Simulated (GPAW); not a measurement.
# SrLiAlO3: what the settings do to the optical spectrum

How far do the settings move the optical read-outs of SrLiAlO3?

Method: DFT, RPBE, plane-wave PAW (GPAW data sets), scalar-relativistic, RPA, optical limit, in GPAW 26.7.0.

## Step 1: Set-up

The structure is monoclinic, space group Cm (No. 8). Conventional cell: a = 5.222 Å, b = 5.243 Å, c = 5.203 Å, α = 90.00°, β = 111.65°, γ = 90.00°. Sr has 10 O at 2.60 to 3.14 Å and 2 Li at 2.86 to 2.93 Å and 4 Al at 3.07 to 3.14 Å nearest. Nearest to Al lie 5 O at 1.80 to 1.89 Å. O has 2 Al at 1.88 to 1.89 Å and 2 Li at 1.94 to 2.10 Å and 3 Sr at 2.71 to 3.14 Å nearest. O has 1 Al at 1.80 Å and 1 Li at 1.92 Å and 4 Sr at 2.60 to 2.63 Å nearest. Nearest to Li lie 5 O at 1.92 to 2.10 Å. Farther neighbours and most contacts between anions are not listed.

## Step 2: Ground state

First the ground state: is it a metal or has it a gap?

This step: DFT, RPBE, plane-wave PAW (GPAW data sets), scalar-relativistic, ground state (GPAW 26.7.0).

Input file gs.py:

```python
from ase import Atoms
from ase.dft.bandgap import bandgap
from gpaw import GPAW, PW, FermiDirac

atoms = Atoms(['Sr', 'Al', 'O', 'O', 'O', 'Li'],
              cell=[[2.610772795600, -2.621418079000, 0.000000000000],
                    [2.610772795600, 2.621418079000, 0.000000000000],
                    [-1.919005163300, 0.000000000000, 4.835659245800]],
              scaled_positions=[[0.916969000000, 0.916969000000, 0.081173000000],
                                [0.553169000000, 0.553169000000, 0.428171000000],
                                [0.083134000000, 0.595539000000, 0.506464000000],
                                [0.405444000000, 0.405444000000, 0.057169000000],
                                [0.595539000000, 0.083134000000, 0.506464000000],
                                [0.179080000000, 0.179080000000, 0.670557000000]],
              pbc=[True, True, True])
atoms.calc = GPAW(mode=PW(400), xc='RPBE', kpts={'size': (6, 6, 5), 'gamma': True},
                  occupations=FermiDirac(0.05), maxiter=150, txt='gs.txt')
print('energy (eV)', atoms.get_potential_energy())
print('Fermi level (eV)', atoms.calc.get_fermi_level())
print('valence electrons', atoms.calc.get_number_of_electrons())
print('gap (eV)', bandgap(atoms.calc, output=None)[0])
print('direct gap (eV)', bandgap(atoms.calc, direct=True, output=None)[0])
atoms.calc.write('gs.gpw')
```

Launch:

```console
$ OMP_NUM_THREADS=1 python gs.py
```

Numbers of over 12 decimals in the logs are rounded to 6 here.

The log of the run:

```text
__  _  _
 | _ |_)|_||  |
 |__||  | ||/\| - 26.7.0

Versions:
  Python: 3.12.14
  ASE:    3.29.0
  Numpy:  2.5.5
  Scipy:  1.18.1
  Libxc:  7.0.0

Input parameters:
  mode=PW(ecut=400.0),
  kpts=MonkhorstPack(size=(6, 6, 5), gamma=True),
  maxiter=150,
  occupations=Occupations(name='fermi-dirac', width=0.05, fixmagmom=False),
  xc=XC(name='RPBE')

Diagonalizing LCAO Hamiltonian
Converting LCAO to pw mode

        Li  O
[...]
|         22 |        14.448 |     0.000 |
|         23 |        17.153 |     0.000 |

Gap: 3.010 eV
Transition (v -> c):
  (s=0, k=54, n=15, [0.50, 0.50, 0.40]) -> (s=0, k=0, n=16, [0.00, 0.00, 0.00])
Direct/indirect transitions are different
Direct gap: 4.064 eV
Transition at: (s=0, k=0, n=15, [0.00, 0.00, 0.00])

--- standard output ---
energy (eV) -30.743700
Fermi level (eV) 7.499102
valence electrons 32.0
gap (eV) 3.010347
direct gap (eV) 4.064482
[key lines of the parts left out:]
Converged in 10 steps
Free energy:     -30.743700
dipole moment: (12.645493, -0.000000, -16.817115)  # |e|*Ang
```

It took 20 s on 1 thread of Intel Xeon 6975P-C (Granite Rapids), shared host; peak memory 0.18 GiB.

Read-outs, printed or worked out from the files:

* energy: -30.74 eV
* Fermi energy: 7.499 eV
* gap on the k-mesh: 3.010 eV
* direct gap on the mesh: 4.064 eV
* electrons: 32

There is a gap, 3.01 eV on this mesh (points off the mesh can give less), so no carriers' term is needed.

## Step 3: Bands for the response

At the fixed density, many empty bands are solved on the mesh of the response, since the spectrum sums over them.

This step: DFT, RPBE, plane-wave PAW (GPAW data sets), scalar-relativistic, bands at fixed density (GPAW 26.7.0).

Input file nscf.py:

```python
from ase.dft.bandgap import bandgap
from gpaw import GPAW, FermiDirac

calc = GPAW('gs.gpw').fixed_density(kpts={'size': (8, 8, 6), 'gamma': True}, nbands=46, convergence={'bands': 40},
                                    occupations=FermiDirac(0.001), txt='nscf.txt')
print('gap (eV)', bandgap(calc, output=None)[0])
print('direct gap (eV)', bandgap(calc, direct=True, output=None)[0])
print('top band over the Fermi level (eV)', min(calc.get_eigenvalues(kpt=k)[39] for k in range(len(calc.get_ibz_k_points()))) - calc.get_fermi_level())
calc.write('full.gpw', mode='all')
```

Launch:

```console
$ OMP_NUM_THREADS=1 python nscf.py
```

The log of the run:

```text
Diagonalizing LCAO Hamiltonian
Converting LCAO to pw mode
convergence criteria:
- Maximum integral of absolute [eigenst]ate change: 4e-08 eV^2 / valence electron
maximum number of iterations: 150

SCF iterations
|iter     |      energy | eigst |  dens |
|iter:   1||             | +3.05 |       |
|iter:   2||             | +1.76 |       |
|iter:   3||             | +0.76 |       |
[...]
|iter:  11||             | -6.54 |       |
|iter:  12||             | -7.25 |       |
|iter:  13||             | -7.87c|       |
SCF steps: 13
  __  _  _
 | _ |_)|_||  |
 |__||  | ||/\| - 26.7.0

Versions:
  Python: 3.12.14
  ASE:    3.29.0
  Numpy:  2.5.5
  Scipy:  1.18.1
  Libxc:  7.0.0

Input parameters:
  mode=PW(ecut=400.0),
  convergence={'bands': 40},
  gpts=array([18, 18, 24]),
  kpts=MonkhorstPack(size=(8, 8, 6), gamma=True),
  maxiter=150,
  nbands=46,
  occupations=Occupations(name='fermi-dirac', width=0.001, fixmagmom=False),
  parallel={},
  xc=XC(name='RPBE')

--- standard output ---
gap (eV) 3.010109
direct gap (eV) 4.064482
top band over the Fermi level (eV) 21.729785
```

Run time: 78 s. Hardware: 1 thread; peak memory 0.3 GiB.

## Step 4: Dielectric function, RPA

Transitions between filled and empty bands, summed over the zone, give the optical response, so mesh, band count and broadening shape it.

The induced potential is part of this response.

This step: DFT, RPBE, plane-wave PAW (GPAW data sets), scalar-relativistic, RPA, optical limit (GPAW 26.7.0).

Input file df.py:

```python
from gpaw.response.df import DielectricFunction

df = DielectricFunction('full.gpw', frequencies={'type': 'nonlinear', 'domega0': 0.03, 'omega2': 8},
                        ecut=30,
                        eta=0.05,
                        nbands=40,
                        txt='df.txt')
for direction in ['x', 'y', 'z']:
    df.get_dielectric_function(xc='RPA', direction=direction, filename=f'df_{direction}.csv')
```

Launch:

```console
$ OMP_NUM_THREADS=1 python df.py
```

The log of the run:

```text
Using integrator: PointIntegrator
NonLinearFrequencyDescriptor(from 0.000 to 59.487 eV, 487 points)
Nonperiodic BCs:  [False False False]
Using integrator: PointIntegrator
NonLinearFrequencyDescriptor(from 0.000 to 59.487 eV, 487 points)
Nonperiodic BCs:  [False False False]

Calculating chi0 body with:
    Ground state adapter containing:
    Number of spins: 1
    Number of kpoints: 384
    Number of irreducible kpoints: 114
    Number of completely occupied states: 16
    Number of partially occupied states: 16

    Linear response parametrization:
    q_c: [0.0, 0.0, 0.0]
[...]
Calculating chi0 optical extensions with:
    Ground state adapter containing:
    Number of spins: 1
    Number of kpoints: 384
    Number of irreducible kpoints: 114
    Number of completely occupied states: 16
    Number of partially occupied states: 16

    Linear response parametrization:
    Number of frequency points: 487
    Planewave cutoff: 30.0
    Number of bands: 40
    Number of planewaves: 31
    Broadening (eta): 0.05
Integrating chi0 head and wings.

Symmetries of q_c:
    Direct symmetries (Uq -> q): 2
    Indirect symmetries (TUq -> q): 2
In total 4 allowed symmetries.

114 groups of equivalent kpoints. 70.3125% reduction.

Integral kind: spectral function wings
```

Elapsed: 11 s, on 1 thread; peak memory 0.28 GiB.

Numbers from this step:

```
electronic dielectric constant ε∞, mean over x, y and z (by symmetry where fewer were run) : 3.379
```

The Im ε has structure finer than the step of the table below, so its rows give means over 0.5 eV, whole bins alone (the curve runs from 0 to 21.6 eV). Peaks (eV: height): E ∥ x 4.79: 1.56, 5.27: 2.36, 7.67: 4.08, 8.77: 5.50, 15.05: 3.32; E ∥ y 4.70: 1.85, 5.42: 2.10, 6.02: 2.42, 7.61: 4.15, 8.83: 4.71, 9.28: 4.63, 14.49: 2.69; E ∥ z 6.28: 3.63, 7.85: 4.58, 8.21: 3.96, 9.09: 3.8, 12.83: 1.96, 14.96: 2.59, 17.39: 2.08.

Sum at mesh points, not converged in k; values under the direct gap are tails of Lorentzian lines. Table of Im ε by photon energy; means over each step:

```tsv
photon energy (eV)	E ∥ x	E ∥ y	E ∥ z
0.5	0.00172	0.00171	0.00146
1.0	0.00356	0.00356	0.00301
1.5	0.00570	0.00570	0.00477
2.0	0.00837	0.00839	0.00689
2.5	0.0121	0.0121	0.00964
3.0	0.0180	0.0183	0.0135
3.5	0.0315	0.0328	0.0197
4.0	0.180	0.220	0.0334
4.5	0.789	0.954	0.176
5.0	1.32	0.970	0.525
5.5	1.80	1.77	1.74
6.0	1.71	2.17	2.48
6.5	2.31	1.96	2.92
7.0	2.55	2.54	2.85
7.5	3.44	3.86	3.42
8.0	3.44	3.35	3.92
8.5	4.30	3.93	3.44
9.0	4.52	4.38	3.57
9.5	3.84	3.70	2.20
10.0	2.84	2.76	1.76
10.5	2.55	2.65	1.62
11.0	1.76	1.83	1.51
11.5	1.67	1.85	1.80
12.0	1.48	1.50	1.64
12.5	1.33	1.38	1.61
13.0	1.61	1.55	1.72
13.5	1.78	1.84	1.35
14.0	2.13	1.84	1.39
14.5	2.57	2.49	1.77
15.0	3.11	2.54	2.29
15.5	2.45	2.14	1.64
16.0	2.01	2.16	1.84
16.5	1.95	1.88	1.81
17.0	1.85	1.80	1.87
17.5	1.56	1.47	1.98
18.0	1.48	1.43	1.80
18.5	1.22	1.13	1.70
19.0	1.19	1.02	1.41
19.5	1.09	0.971	1.00
20.0	1.17	1.10	0.971
20.5	1.24	1.23	1.14
21.0	1.09	1.04	1.13
```

## Step 5: Fewer bands

Transitions reach only as high as the empty bands summed, and the bands left out also lower the static response.

Changes to df.py since step 4:

```diff
@@ -5,5 +5,5 @@
                         eta=0.05,
-                        nbands=40,
+                        nbands=24,
                         txt='df.txt')
-for direction in ['x', 'y', 'z']:
+for direction in ['x']:
     df.get_dielectric_function(xc='RPA', direction=direction, filename=f'df_{direction}.csv')
```

Launch:

```console
$ OMP_NUM_THREADS=1 python df.py
```

The log of the run:

```text
Using integrator: PointIntegrator
NonLinearFrequencyDescriptor(from 0.000 to 45.517 eV, 453 points)
Nonperiodic BCs:  [False False False]
Using integrator: PointIntegrator
NonLinearFrequencyDescriptor(from 0.000 to 45.517 eV, 453 points)
Nonperiodic BCs:  [False False False]

Calculating chi0 body with:
    Ground state adapter containing:
    Number of spins: 1
    Number of kpoints: 384
    Number of irreducible kpoints: 114
    Number of completely occupied states: 16
    Number of partially occupied states: 16

    Linear response parametrization:
    q_c: [0.0, 0.0, 0.0]
[...]
Calculating chi0 optical extensions with:
    Ground state adapter containing:
    Number of spins: 1
    Number of kpoints: 384
    Number of irreducible kpoints: 114
    Number of completely occupied states: 16
    Number of partially occupied states: 16

    Linear response parametrization:
    Number of frequency points: 453
    Planewave cutoff: 30.0
    Number of bands: 24
    Number of planewaves: 31
    Broadening (eta): 0.05
Integrating chi0 head and wings.

Symmetries of q_c:
    Direct symmetries (Uq -> q): 2
    Indirect symmetries (TUq -> q): 2
In total 4 allowed symmetries.

114 groups of equivalent kpoints. 70.3125% reduction.

Integral kind: spectral function wings
```

Wall time 6.7 s (1 thread); peak memory 0.28 GiB.

Numbers from this step:

```
electronic dielectric constant ε∞ along x : 2.981
```

The runs together. The Im ε by photon energy; read off at these points:

```tsv
photon energy (eV)	base run	fewer bands
0.0	0	0
1.0	0.00355	0.00342
2.0	0.00833	0.00807
3.0	0.0178	0.0174
4.0	0.223	0.221
5.0	1.14	1.13
6.0	1.80	1.81
7.0	2.16	2.20
7.2	3.50	3.57
7.7	3.90	4.00
8.0	3.03	3.11
8.5	4.13	4.26
8.8	5.32	-
9.0	4.18	-
10.0	2.82	-
10.3	3.10	-
11.0	1.69	-
12.0	1.52	-
13.0	1.53	-
14.0	2.24	-
15.0	3.28	-
16.0	1.85	-
17.0	1.89	-
18.0	1.49	-
19.0	1.21	-
20.0	1.15	-
21.0	1.10	-
```

ε∞ along x goes from 3.47 to 2.98, at about the same cost with the bands' step included (this step alone took 6.7 s, against 11 s). The two runs hold different numbers of directions, so their times don't compare closely.

## Step 6: Another setting tried

In this try the input is made faulty on purpose, to show what that does.

This step: DFT, RPBE, plane-wave PAW (GPAW data sets), scalar-relativistic, linear-response TDDFT with the alda2 kernel, optical limit (GPAW 26.7.0).

Input file df.py:

```python
from gpaw.response.df import DielectricFunction

df = DielectricFunction('full.gpw', frequencies={'type': 'nonlinear', 'domega0': 0.03, 'omega2': 8},
                        ecut=30,
                        eta=0.05,
                        nbands=40,
                        txt='df.txt')
for direction in ['x']:
    df.get_dielectric_function(xc='ALDA2', direction=direction, filename=f'df_{direction}.csv')
```

Launch:

```console
$ OMP_NUM_THREADS=1 python df.py
```

The log of the run:

```text
Using integrator: PointIntegrator
NonLinearFrequencyDescriptor(from 0.000 to 59.487 eV, 487 points)
Nonperiodic BCs:  [False False False]
Using integrator: PointIntegrator
NonLinearFrequencyDescriptor(from 0.000 to 59.487 eV, 487 points)
Nonperiodic BCs:  [False False False]

Calculating chi0 body with:
    Ground state adapter containing:
    Number of spins: 1
    Number of kpoints: 384
    Number of irreducible kpoints: 114
    Number of completely occupied states: 16
    Number of partially occupied states: 16

    Linear response parametrization:
    q_c: [0.0, 0.0, 0.0]
    Number of frequency points: 487
    Planewave cutoff: 30.0
    Number of bands: 40
    Number of planewaves: 31
    Broadening (eta): 0.05

Integrating chi0 body.

Symmetries of q_c:
    Direct symmetries (Uq -> q): 2
    Indirect symmetries (TUq -> q): 2
In total 4 allowed symmetries.

114 groups of equivalent kpoints. 70.3125% reduction.

Integral kind: spectral function

Calculating chi0 optical extensions with:
    Ground state adapter containing:
    Number of spins: 1
    Number of kpoints: 384
    Number of irreducible kpoints: 114
    Number of completely occupied states: 16
    Number of partially occupied states: 16

    Linear response parametrization:
    Number of frequency points: 487
    Planewave cutoff: 30.0
    Number of bands: 40
    Number of planewaves: 31
    Broadening (eta): 0.05
Integrating chi0 head and wings.

Symmetries of q_c:
    Direct symmetries (Uq -> q): 2
    Indirect symmetries (TUq -> q): 2
In total 4 allowed symmetries.

114 groups of equivalent kpoints. 70.3125% reduction.

Integral kind: spectral function wings

--- standard output ---
[traceback left out]
AssertionError
```

Elapsed: 13 s, on 1 thread; peak memory 0.28 GiB.

The run ended with an error.

The fault put into the input: a kernel that the program lacks.

The cure is a kernel that the program knows, such as RPA or ALDA.

## Step 7: Scissors of 2 eV

A scissors shift moves all empty bands up rigidly, as a cheap stand-in for the quasiparticle correction.

This step: DFT, RPBE, plane-wave PAW (GPAW data sets), scalar-relativistic, RPA, optical limit (GPAW 26.7.0).

Changes to df.py since step 6:

```diff
@@ -6,4 +6,5 @@
                         nbands=40,
+                        eshift=2,
                         txt='df.txt')
 for direction in ['x']:
-    df.get_dielectric_function(xc='ALDA2', direction=direction, filename=f'df_{direction}.csv')
+    df.get_dielectric_function(xc='RPA', direction=direction, filename=f'df_{direction}.csv')
```

Launch:

```console
$ OMP_NUM_THREADS=1 python df.py
```

The log of the run:

```text
Using integrator: PointIntegrator
NonLinearFrequencyDescriptor(from 0.000 to 59.487 eV, 487 points)
Nonperiodic BCs:  [False False False]
Using integrator: PointIntegrator
NonLinearFrequencyDescriptor(from 0.000 to 59.487 eV, 487 points)
Nonperiodic BCs:  [False False False]

Calculating chi0 body with:
    Ground state adapter containing:
    Number of spins: 1
    Number of kpoints: 384
    Number of irreducible kpoints: 114
    Number of completely occupied states: 16
    Number of partially occupied states: 16

    Linear response parametrization:
    q_c: [0.0, 0.0, 0.0]
[...]
Calculating chi0 optical extensions with:
    Ground state adapter containing:
    Number of spins: 1
    Number of kpoints: 384
    Number of irreducible kpoints: 114
    Number of completely occupied states: 16
    Number of partially occupied states: 16

    Linear response parametrization:
    Number of frequency points: 487
    Planewave cutoff: 30.0
    Number of bands: 40
    Number of planewaves: 31
    Broadening (eta): 0.05
Integrating chi0 head and wings.

Symmetries of q_c:
    Direct symmetries (Uq -> q): 2
    Indirect symmetries (TUq -> q): 2
In total 4 allowed symmetries.

114 groups of equivalent kpoints. 70.3125% reduction.

Integral kind: spectral function wings
```

Wall time 12 s (1 thread); peak memory 0.28 GiB.

Numbers from this step:

```
electronic dielectric constant ε∞ along x : 3.051
```

The Im ε has structure finer than the step of the table below, so its rows give means over 0.5 eV, whole bins alone (the curve runs from 0 to 21.6 eV). Peaks (eV: height): base run 4.79: 1.56, 5.27: 2.36, 7.67: 4.08, 8.77: 5.50, 15.05: 3.32; scissors of 2 eV 7.27: 2.33, 9.68: 3.98, 10.74: 5.49, 17.07: 3.33.

The runs together. Im ε against photon energy; means over each step:

```tsv
photon energy (eV)	base run	scissors of 2 eV
0.5	0.00172	8.2e-4
1.0	0.00356	0.00167
1.5	0.00570	0.00258
2.0	0.00837	0.00360
2.5	0.0121	0.00477
3.0	0.0180	0.00619
3.5	0.0315	0.00798
4.0	0.180	0.0104
4.5	0.789	0.0139
5.0	1.32	0.0196
5.5	1.80	0.0329
6.0	1.71	0.182
6.5	2.31	0.796
7.0	2.55	1.32
7.5	3.44	1.80
8.0	3.44	1.72
8.5	4.30	2.32
9.0	4.52	2.55
9.5	3.84	3.46
10.0	2.84	3.45
10.5	2.55	4.32
11.0	1.76	4.53
11.5	1.67	3.84
12.0	1.48	2.87
12.5	1.33	2.56
13.0	1.61	1.77
13.5	1.78	1.68
14.0	2.13	1.48
14.5	2.57	1.34
15.0	3.11	1.61
15.5	2.45	1.79
16.0	2.01	2.14
16.5	1.95	2.58
17.0	1.85	3.11
17.5	1.56	2.47
18.0	1.48	2.03
18.5	1.22	1.95
19.0	1.19	1.86
19.5	1.09	1.57
20.0	1.17	1.49
20.5	1.24	1.23
21.0	1.09	1.19
```

ε∞ along x goes from 3.47 to 3.05, at about the same cost with the bands' step included (this step alone took 12 s, against 11 s). The two runs hold different numbers of directions, so their times don't compare closely.

(Continued in part 2 of 2.)

[Machine, clock and banner lines and Python warnings are left out of the logs.]

[Logs are printed without paths, hosts, clocks, repeated set-up lines and the standing remarks that a program may print on its own settings, such as how far it seeks lower states.]

[Hosts, paths, dates, database ids (printed as entryN), source tags and the programs' standing remarks are cut or masked in the printed files.]
